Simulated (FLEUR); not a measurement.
Computed results, one entry a study.

```xyz
4
Lattice="5.660 0.000 0.000 2.830 2.830 0.000 0.000 0.000 3.660" Properties=species:S:1:pos:R:3 pbc="T T T" subject="MnPt: which magnetic order is lowest" method="PBE; all-electron FLAPW, Dirac cores, scalar-relativistic bands (and 1 further level or step)" program="FLEUR MaX-R8.1" settings_of_one_run="kmax 3.6 1/bohr, gmax 10.8 1/bohr, muffin tin radii Mn: 2.5, Pt: 2.5 bohr, lmax Mn: [10, 8], Pt: [10, 8], hist occupations, smearing width 0.15 eV, mixer Anderson, mixing 0.05, max iterations 90, stop 2.00e-5 me/bohr³, collinear spin, 7×14×10 k-mesh, mesh matched on, starting moments 3.5 -3.5 0 0 μB" cost="7 runs, 41 min in all on 4 MPI ranks of Arm Neoverse V1, shared host (the runs of this entry)" notes="This is the lowest of 6 finished starts, no proof of the ground state." lowest_state_found="antiferromagnetic (initial antiferro q=(1/2,1/2,0) +-)" largest_site_spin_moment="3.76 μB" next_finished_state="antiferromagnetic, 63.0 meV a seeded atom higher" orbital_moment_on_the_atom_of_largest_spin_along_its_spin_spin_orbit_run="0.0350 μB"
Mn    0.000    0.000    0.000
Mn    2.830    0.000    0.000
Pt    1.415    1.415    1.830
Pt    4.245    1.415    1.830
```

[Logs and program files are shortened in this print: banners, set-up blocks, solver, clock and traceback lines can be left out without a mark of their own.]

[Logs are printed without paths, hosts, clocks, repeated set-up lines and the standing remarks that a program may print on its own settings, such as how far it seeks lower states.]

[Hosts, paths, dates, database ids (printed as entryN), source tags and the programs' standing remarks are cut or masked in the printed files.]

[Where a cell is said to come from a database of computed structures, the database is the Materials Project.]
